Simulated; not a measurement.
# Optical spectrum of VSe2 (model structure), level by level

Settings are changed, step by step, from a base run on VSe2 (model structure). The cell was made here by substitution or stacking, whether or not such a phase is known.

Main program and level: unnamed code; DFT, PBE, plane-wave PAW, default files, scalar-relativistic, independent-particle optical response without local fields.

## (1) The starting structure

The cell holds 3 atoms: 2 Se and 1 V. Cell: a = 3.425 Å, b = 3.425 Å, c = 30.164 Å, α = 90.0°, β = 90.0°, γ = 120.0°. All S replaced by Se in a single layer of VS2. Vacuum lies along c. The height across the vacuum is the one that the program set for its solve, not the one typed.

## (2) Relaxation

Spectra hang on bond lengths, so the cell is first brought to its minimum.

This step: DFT, PBE, plane-wave PAW, default files, scalar-relativistic, relaxation.

input.yaml

```yaml
crystal:
  lattice:
    - [3.42492852, 0.0, 0.0]
    - [-1.71246426, 2.9660751, 0.0]
    - [0.0, 0.0, 18.96166474]
  atoms:
    - { symbol: Se, position: [0.33333333, 0.66666667, 0.58390492] }
    - { symbol: Se, position: [0.33333333, 0.66666667, 0.41609508] }
    - { symbol: V, position: [0.0, 0.0, 0.5], spin: 2.0 }
  periodic: [true, true, false]
magnetization:
  spin_polarized: true
kpoints:
  mp_grid: { grid: [9, 9, 1] }
scf:
  occupations: { method: fermi_dirac, width: 0.05 }
hamiltonian:
  xc: pbe
  pseudopotentials: { kind: paw }
output:
  forces: true
  stress: true
relax:
  f_tol: 0.02
  max_steps: 50
  cell: {}
```

Launch:

```console
dft run input.yaml --threads 4 --pin off --max-ram 8192MiB --backend cpu --events-out ev --progress --plain --runs-dir out
```

Numbers of over 12 decimals in the logs are rounded to 6 here.

The program printed:

```text
[...]
cell:  # Å, volume = 291.3237 Å³
    - [3.339480, 0.0, 0]
    - [-1.669740, 2.892074, 0]
    - [0, 0, 30.163908]
  atoms:
    - { symbol: Se, position: [0.333333, 0.666667, 0.367301] }
    - { symbol: Se, position: [0.333333, 0.666667, 0.261320] }
    - { symbol: V, position: [3.700743442989877e-17, 3.2895496857430816e-17, 0.314310] }
[key lines of the parts left out:]
SCF converged after 10 iterations
Magnetization: 0.9873 μB (22.9937 up, 22.0063 down)
Free energy (F): -13852.705122 eV
Fermi energy:    -5.445185 eV
P = ½ c Tr σ = -0.0013 N/m
```

The job ended after 19 s (4 threads of Intel Xeon Platinum 8488C (Sapphire Rapids), shared host; peak memory 0.76 GiB).

With the open boundary the program solves in a cell lengthened to 30.2 Å along the normal; volumes below are of that cell.

The steps of the relaxation:

```csv
step,energy less that of the first step (eV),largest force component (eV/Å),volume (Å³)
1,0.0000,0.1870,306.42
2,-0.0424,0.1540,291.91
3,-0.0383,0.2899,291.49
4,-0.0442,0.0041,291.32
5*,-0.0437,0.0039,291.32
```

Relaxation steps marked * repeat the geometry before them on a plane-wave basis chosen anew for their cell, so energy and pressure can jump there. Relaxation step 3 was tried and not accepted.

The run keeps the 12 symmetry operations that it works with, so distortions that break them were not tested.

```csv
cell as run,before,after,change
a (Å),3.425,3.339,-2.5 %
b (Å),3.425,3.339,-2.5 %
```

The relaxed structure:

```cif
data_structure
_symmetry_space_group_name_H-M 'P 1'
_symmetry_Int_Tables_number 1
_cell_length_a 3.3395
_cell_length_b 3.3395
_cell_length_c 30.1639
_cell_angle_alpha 90.000
_cell_angle_beta 90.000
_cell_angle_gamma 120.000
_cell_volume 291.32
loop_
_atom_site_label
_atom_site_type_symbol
_atom_site_fract_x
_atom_site_fract_y
_atom_site_fract_z
_atom_site_occupancy
Se1 Se 0.33333 0.66667 0.36730 1
Se2 Se 0.33333 0.66667 0.26132 1
V3 V 0.00000 0.00000 0.31431 1
```

The relaxation ends with a largest force component of 0.0039 eV/Å.

## (3) Spectrum

The spectrum is a sum over vertical transitions between filled and empty bands at the fixed density, so many empty bands are needed.

This step: DFT, PBE, plane-wave PAW, default files, scalar-relativistic, independent-particle optical response without local fields.

input.yaml

```yaml
crystal:
  lattice:
    - [3.3394796268, 0.0, 0.0]
    - [-1.6697398134, 2.8920741922, 0.0]
    - [0.0, 0.0, 18.2]
  atoms:
    - { symbol: Se, position: [0.3333333333, 0.6666666667, 0.5878237791] }
    - { symbol: Se, position: [0.3333333333, 0.6666666667, 0.4121762209] }
    - { symbol: V, position: [0.0, 0.0, 0.5], spin: 2.0 }
magnetization:
  spin_polarized: true
kpoints:
  mp_grid: { grid: [9, 9, 1] }
scf:
  occupations: { method: gaussian, width: 0.02 }
hamiltonian:
  xc: pbe
  pseudopotentials: { kind: paw }
output:
  optics:
    e_range: [0, 12]
    de: 0.05
    sigma: 0.1
    nscf_kmesh: { grid: [18, 18, 1] }
    bands: { spectra_wanted_up_to: 12 }
```

The program printed:

```text
[...]
Crystal: 3 atoms, lattice volume = 175.776 Å³
Basis set: ecut = 420 eV, 3493 PW (Γ)
Bands: 29, of which v1, the nominal top of the filled ones, is band 23 counted from 1 (22 counted from 0)
[...]
k-points: 12 of 81 (time reversal used)
[...]
SCF 1 converged in 15 iterations: F = -13852.704607 eV  dr2 = 8.30e-12
[...]
SCF converged after 15 iterations
Magnetization: 1.0000 μB (23.0000 up, 22.0000 down)
[...]
Free energy (F): -13852.704607 eV
[...]
Fermi energy:    0.005555 eV
[...]
(head of the table of spectra)
# eps_inf(xx yy zz) = 8.579760 8.579760 4.113541
# eps_inf_bands = all
# eps_inf_summed_bands(xx yy zz) = 8.548310 8.548310 4.083535
# eps_inf_completed(xx yy zz) = 8.579760 8.579760 4.113541
# k_sum = mesh_cells
# eps2_relative_error = 0.0011
# eps_inf_relative_error = 0.0038
# f_sum_n_eff(xx yy zz) = 18.339281 18.339281 18.477052 of n_electrons = 45.000000
# f_sum_n_eff_momentum_only(xx yy zz) = 15.836933 15.836933 15.881349
# n_bands = 51
# n_bands_set_by = photon_energy
# valid_up_to_ev = 15.821101
# evaluated_top_ev = 84.700000
# all_electron_strengths = true
# band_completion = completed
# lanczos_steps = 8
# wanted_up_to_ev = 12.000000
# change_inside_cells = 0.0006 (estimated)
```

Elapsed: 33 s, on 4 threads; peak memory 1.6 GiB.

Numbers from this step:

| Property | Result |
| --- | --- |
| magnetization | 1 μB |
| absolute magnetization | 1.316 μB |
| site moments | -0.05568, -0.05568, 0.9266 μB |
| static polarisability along x | 10.98 Å |
| onset (0.5 % absorbance, or the direct gap if higher) | 0.6784 eV |
| strongest absorbance peak | 3.128 eV |
| peak absorbance | 19.76 % |
| least direct gap on the mesh | 0.6784 eV |
| bands summed | 51 |
| spectra valid up to | 15.82 eV |
| program's estimate of the k-sum error in Im epsilon | 0.11 % |
| electrons in the f-sum | 18.34 |

The absorbance of the free sheet, E ∥ x or y has structure finer than the step of the table below, so its rows give means over 0.25 eV, whole bins alone (the curve runs from 0 to 12 eV). Peaks (eV: height): 1.850: 9.25, 3.150: 19.7, 4.950: 14.9, 9.050: 17.9.

Absorbance of the free sheet, E ∥ x or y against photon energy; means over each step:

```csv
photon energy (eV),"absorbance of the free sheet, E ∥ x or y (%)"
0.25,0
0.50,0.0860
0.75,2.44
1.00,6.44
1.25,5.19
1.50,5.49
1.75,8.50
2.00,7.07
2.25,5.56
2.50,8.61
2.75,14.2
3.00,17.9
3.25,17.8
3.50,17.5
3.75,17.4
4.00,13.9
4.25,13.7
4.50,12.5
4.75,12.4
5.00,13.2
5.25,9.07
5.50,7.05
5.75,4.70
6.00,3.56
6.25,3.28
6.50,2.92
6.75,2.44
7.00,2.66
7.25,3.02
7.50,3.33
7.75,5.92
8.00,7.60
8.25,7.21
8.50,11.8
8.75,14.9
9.00,17.3
9.25,16.6
9.50,14.0
9.75,13.6
10.00,13.9
10.25,13.3
10.50,14.3
10.75,12.3
11.00,8.84
11.25,8.10
11.50,9.12
11.75,11.4
```

## (4) Spin-orbit coupling

Does spin-orbit coupling matter here? It needs spinor wave functions, so it costs several times more.

This step: DFT, PBE, plane-wave PAW, default files, with spin-orbit coupling, independent-particle optical response without local fields.

input.yaml, the sections that differ from step 3:

```yaml
crystal:
  lattice:
    - [3.3394796268, 0.0, 0.0]
    - [-1.6697398134, 2.8920741922, 0.0]
    - [0.0, 0.0, 18.2]
  atoms:
    - { symbol: Se, position: [0.3333333333, 0.6666666667, 0.5878237791] }
    - { symbol: Se, position: [0.3333333333, 0.6666666667, 0.4121762209] }
    - { symbol: V, position: [0.0, 0.0, 0.5], spin: 2.0, spin_axis: [0.0, 0.0, 1.0] }
magnetization:
  noncollinear: true
  spin_orbit: true
hamiltonian:
  xc: pbe
  pseudopotentials: { kind: paw_fr }
# kpoints, scf, output: as in step 3
```

The program printed:

```text
Warning: scf.convergence.dr2_threshold = 1e-7 eV is looser than 1e-11 eV, the default for `output.optics` on PAW and all-electron files: empty levels that such a close leaves unsettled move lines of the spectra; set scf.convergence.dr2_threshold to the tightest value that every SCF of the run reaches
[...]
Crystal: 3 atoms, lattice volume = 175.776 Å³
Basis set: ecut = 420 eV, 3493 PW (Γ)
Bands: 54, of which v1, the nominal top of the filled ones, is band 45 counted from 1 (44 counted from 0)
[...]
k-points: 19 of 81 (time reversal used)
[...]
SCF 1 converged in 16 iterations: F = -13853.130082 eV  dr2 = 8.12e-11
[...]
SCF converged after 16 iterations
[...]
Magnetization: |M| = 0.9999 μB,  M = (+0.0000, +0.0000, +0.9999) μB
[...]
Free energy (F): -13853.130082 eV
[...]
Fermi energy:    0.030242 eV
[...]
(head of the table of spectra)
# eps_inf(xx yy zz) = 8.637198 8.637198 4.113174
# eps_inf_bands = all
# eps_inf_summed_bands(xx yy zz) = 8.603926 8.603926 4.081324
# eps_inf_completed(xx yy zz) = 8.637198 8.637198 4.113174
# k_sum = mesh_cells
# eps2_relative_error = 0.0011
# eps_inf_relative_error = 0.0038
# f_sum_n_eff(xx yy zz) = 18.222738 18.222738 18.362713 of n_electrons = 45.000000
# f_sum_n_eff_momentum_only(xx yy zz) = 15.746473 15.746473 15.791693
# n_bands = 99
# n_bands_set_by = photon_energy
# valid_up_to_ev = 14.896635
# evaluated_top_ev = 83.950000
# all_electron_strengths = true
# band_completion = completed
# lanczos_steps = 9
# wanted_up_to_ev = 12.000000
# change_inside_cells = 0.0006 (estimated)
```

Elapsed: 4.1 min, on 4 threads; peak memory 3.4 GiB; 13 min of CPU time.

Numbers from this step:

```
magnetization                                         : 0.9999 μB
absolute magnetization                                : 1.314 μB
static polarisability along x                         : 11.06 Å
onset (0.5 % absorbance, or the direct gap if higher) : 0.6290 eV
strongest absorbance peak                             : 3.010 eV
peak absorbance                                       : 18.60 %
least direct gap on the mesh                          : 0.6290 eV
bands summed                                          : 99
spectra valid up to                                   : 14.90 eV
electrons in the f-sum                                : 18.22
```

The absorbance of the free sheet has structure finer than the step of the table below, so its rows give means over 0.25 eV, whole bins alone (the curve runs from 0 to 12 eV). Peaks (eV: height): base run 1.850: 9.25, 3.150: 19.7, 4.950: 14.9, 9.050: 17.9; spin-orbit coupling 0.950: 7.11, 1.850: 9.47, 3.000: 18.6, 3.700: 18.2, 9.050: 17.6.

The runs together. Absorbance of the free sheet against photon energy; means over each step:

```csv
photon energy (eV),base run (%),spin-orbit coupling (%)
0.25,0,2.5e-5
0.50,0.0860,0.126
0.75,2.44,2.66
1.00,6.44,6.32
1.25,5.19,5.07
1.50,5.49,5.44
1.75,8.50,8.65
2.00,7.07,7.15
2.25,5.56,5.90
2.50,8.61,8.77
2.75,14.2,14.2
3.00,17.9,18.0
3.25,17.8,16.5
3.50,17.5,17.6
3.75,17.4,17.6
4.00,13.9,14.0
4.25,13.7,13.4
4.50,12.5,12.6
4.75,12.4,12.8
5.00,13.2,12.9
5.25,9.07,9.16
5.50,7.05,7.01
5.75,4.70,4.87
6.00,3.56,3.61
6.25,3.28,3.34
6.50,2.92,2.94
6.75,2.44,2.53
7.00,2.66,2.67
7.25,3.02,2.97
7.50,3.33,3.53
7.75,5.92,6.12
8.00,7.60,7.28
8.25,7.21,7.27
8.50,11.8,11.8
8.75,14.9,14.9
9.00,17.3,16.9
9.25,16.6,16.5
9.50,14.0,14.1
9.75,13.6,13.7
10.00,13.9,13.9
10.25,13.3,13.3
10.50,14.3,14.1
10.75,12.3,12.3
11.00,8.84,8.99
11.25,8.10,8.14
11.50,9.12,9.11
11.75,11.4,11.3
```

The static polarisability goes from 11.0 to 11.1 Å, the least direct gap goes from 0.678 to 0.629 eV, the onset goes from 0.678 to 0.629 eV and the strongest peak goes from 3.13 to 3.01 eV, at 7.4 times the base run's time.

## (5) A changed input

In this try the input is made faulty on purpose, to show what that does.

This step: DFT, PBE, plane-wave PAW, default files, scalar-relativistic, independent-particle optical response without local fields.

input.yaml

```yaml
crystal:
  lattice:
    - [3.3394796268, 0.0, 0.0]
    - [-1.6697398134, 2.8920741922, 0.0]
    - [0.0, 0.0, 18.2]
  atoms:
    - { symbol: Se, position: [0.3333333333, 0.6666666667, 0.5878237791] }
    - { symbol: Se, position: [0.3333333333, 0.6666666667, 0.4121762209] }
    - { symbol: V, position: [0.0, 0.0, 0.5], spin: 2.0 }
magnetization:
  spin_polarized: true
kpoints:
  mp_grid: { grid: [9, 9, 1] }
scf:
  occupations: { method: gaussian, width: 0.02 }
  n_extra_bands: 1
  max_iter: 60
hamiltonian:
  xc: pbe
  pseudopotentials: { kind: paw }
output:
  optics:
    e_range: [0, 12]
    de: 0.05
    sigma: 0.1
    nscf_kmesh: { grid: [18, 18, 1] }
    bands: scf
```

The program printed:

```text
Warning: the band count 24 (scf.n_extra_bands) hosts the net moment |M| = 2.0000 μB (N_el = 45) but caps the reachable moment at 2·n_bands − N_el = 3.0000 μB, below the 29 bands that the automatic rule leaves for it — a moment growing past the seed, or the majority channel's smearing tail, pins there with fewer empty majority states than that count leaves; raise or omit scf.n_extra_bands unless the cap is intended
[...]
Crystal: 3 atoms, lattice volume = 175.776 Å³
Basis set: ecut = 420 eV, 3493 PW (Γ)
Bands: 24, of which v1, the nominal top of the filled ones, is band 23 counted from 1 (22 counted from 0)
Symmetry: 12 space group operations
[...]
k-points: 12 of 81 (time reversal used)
[...]
Starting moments: Σ|m| = 2 μB on 1 of 3 sites
[...]
SCF iter  14: F=-13852.704607 eV  HF=-13852.704607 eV  |F-HF|=0.00e0  |Δ(HF+E_count)|=  1.64e-11  Δρ=1.08e-8 (↑1.08e-8 ↓5.28e-9)  dr2=8.44e-13  dr2_m=1.41e-14  M=1.000 μB ∫|m|=1.322 μB  ethr=1.00e-12  ⟨swp⟩=2.7  Hψ=1659  notcnv=0
SCF 1 converged in 14 iterations: F = -13852.704607 eV  dr2 = 8.44e-13
[...]
NSCF: frozen V_eff on 37 k-points
SCF converged after 14 iterations
Magnetization: 1.0000 μB (23.0000 up, 22.0000 down)
Absolute magnetization: 1.3155 μB (∫|ρ↑−ρ↓|, with the PAW one-centre terms)
[...]
Per-site moments (μB) at R_I (Å): [(-0.055678, 1.033083), (-0.055678, 1.033083), (0.926604, 1.033083)]
Free energy (F): -13852.704607 eV
[...]
Internal energy: -13852.704607 eV  (E = F + TS)
E sigma→0 (E₀):  -13852.704607 eV
Fermi energy:    0.005554 eV
[...]
--- Band table (eV; the first three rows and the last of 24) ---
  k-point 0 ↑: bands = [... 19 lower, -1.4880, -0.8220, -0.8220, -0.1514, 2.5859]
  k-point 1 ↑: bands = [... 19 lower, -1.6798, -1.0229, -0.7905, -0.2187, 2.0248]
  k-point 2 ↑: bands = [... 19 lower, -1.4584, -1.4181, -1.0382, -0.4973, 1.3675]
  k-point 11 ↓: bands = [... 19 lower, -3.0587, -2.9514, -1.2753, 0.8158, 1.8306]
```

Wall time 15 s (4 threads); peak memory 1 GiB; 56 s of CPU time.

The run finished. A setting was moved off its sound value on purpose, so it serves as a test and not as the result.

The fault put into the input: too few empty bands for the window (output.optics.bands = "scf" and scf.n_extra_bands = 1).

The base run's input doesn't have this fault.

## (6) Functional PBEsol

Another local or semilocal functional on the same cell shows how much of the result is the choice of functional.

This step: DFT, PBEsol, plane-wave PAW, default files, scalar-relativistic, independent-particle optical response without local fields.

input.yaml: that of step 5 with these lines changed.

```diff
@@ -15,6 +15,4 @@
   occupations: { method: gaussian, width: 0.02 }
-  n_extra_bands: 1
-  max_iter: 60
 hamiltonian:
-  xc: pbe
+  xc: pbesol
   pseudopotentials: { kind: paw }
@@ -26,2 +24,2 @@
     nscf_kmesh: { grid: [18, 18, 1] }
-    bands: scf
+    bands: { spectra_wanted_up_to: 12 }
```

The program printed:

```text
[...]
Crystal: 3 atoms, lattice volume = 175.776 Å³
Basis set: ecut = 420 eV, 3493 PW (Γ)
Bands: 29, of which v1, the nominal top of the filled ones, is band 23 counted from 1 (22 counted from 0)
[...]
k-points: 12 of 81 (time reversal used)
[...]
SCF 1 converged in 16 iterations: F = -13735.795223 eV  dr2 = 2.50e-14
[...]
SCF converged after 16 iterations
Magnetization: 1.0000 μB (23.0000 up, 22.0000 down)
[...]
Free energy (F): -13735.795223 eV
[...]
Fermi energy:    -0.102189 eV
[...]
(head of the table of spectra)
# eps_inf(xx yy zz) = 8.975628 8.975628 4.137117
# eps_inf_bands = all
# eps_inf_summed_bands(xx yy zz) = 8.944393 8.944393 4.107342
# eps_inf_completed(xx yy zz) = 8.975628 8.975628 4.137117
# k_sum = mesh_cells
# eps2_relative_error = 0.0012
# eps_inf_relative_error = 0.0038
# f_sum_n_eff(xx yy zz) = 18.364328 18.364328 18.504090 of n_electrons = 45.000000
# f_sum_n_eff_momentum_only(xx yy zz) = 15.871549 15.871549 15.914523
# n_bands = 51
# n_bands_set_by = photon_energy
# valid_up_to_ev = 15.771266
# evaluated_top_ev = 84.450000
# all_electron_strengths = true
# band_completion = completed
# lanczos_steps = 8
# wanted_up_to_ev = 12.000000
# change_inside_cells = 0.0005 (estimated)
```

The job ended after 33 s (4 threads; peak memory 1.6 GiB).

Read-outs, printed or worked out from the files:

- magnetization: 1.0000 μB
- absolute magnetization: 1.288 μB
- site moments: -0.05094, -0.05094, 0.9146 μB
- static polarisability along x: 11.55 Å
- onset (0.5 % absorbance, or the direct gap if higher): 0.6924 eV
- strongest absorbance peak: 3.122 eV
- peak absorbance: 19.93 %
- least direct gap on the mesh: 0.6924 eV
- bands summed: 51
- spectra valid up to: 15.77 eV
- program's estimate of the k-sum error in Im epsilon: 0.12 %
- electrons in the f-sum: 18.36

The absorbance of the free sheet has structure finer than the step of the table below, so its rows give means over 0.25 eV, whole bins alone (the curve runs from 0 to 12 eV). Peaks (eV: height): base run 1.850: 9.25, 3.150: 19.7, 4.950: 14.9, 9.050: 17.9; functional PBEsol 0.850: 7.35, 1.850: 9.15, 3.100: 19.8, 4.950: 14.8, 9.150: 18.0.

The runs together. The absorbance of the free sheet by photon energy; means over each step:

```csv
photon energy (eV),base run (%),functional PBEsol (%)
0.25,0,0
0.50,0.0860,0.0773
0.75,2.44,4.01
1.00,6.44,6.02
1.25,5.19,4.85
1.50,5.49,5.62
1.75,8.50,8.35
2.00,7.07,6.95
2.25,5.56,5.62
2.50,8.61,9.04
2.75,14.2,14.2
3.00,17.9,18.1
3.25,17.8,18.0
3.50,17.5,17.8
3.75,17.4,17.5
4.00,13.9,13.3
4.25,13.7,13.7
4.50,12.5,12.6
4.75,12.4,12.6
5.00,13.2,13.4
5.25,9.07,9.27
5.50,7.05,7.11
5.75,4.70,4.63
6.00,3.56,3.52
6.25,3.28,3.36
6.50,2.92,3.05
6.75,2.44,2.54
7.00,2.66,2.71
7.25,3.02,3.22
7.50,3.33,3.81
7.75,5.92,6.88
8.00,7.60,8.30
8.25,7.21,7.66
8.50,11.8,12.5
8.75,14.9,15.1
9.00,17.3,16.8
9.25,16.6,16.9
9.50,14.0,14.0
9.75,13.6,13.6
10.00,13.9,13.8
10.25,13.3,13.5
10.50,14.3,13.6
10.75,12.3,11.5
11.00,8.84,8.57
11.25,8.10,8.03
11.50,9.12,9.45
11.75,11.4,11.0
```

The static polarisability goes from 11.0 to 11.6 Å, the least direct gap goes from 0.678 to 0.692 eV, the onset goes from 0.678 to 0.692 eV and the strongest peak goes from 3.13 to 3.12 eV, at about the same cost.

(Part 1 of 2 ends here.)

[Logs are printed without paths, hosts, clocks, repeated set-up lines and the standing remarks that a program may print on its own settings, such as how far it seeks lower states.]

[Hosts, paths, dates, database ids (printed as entryN), source tags and the programs' standing remarks are cut or masked in the printed files.]
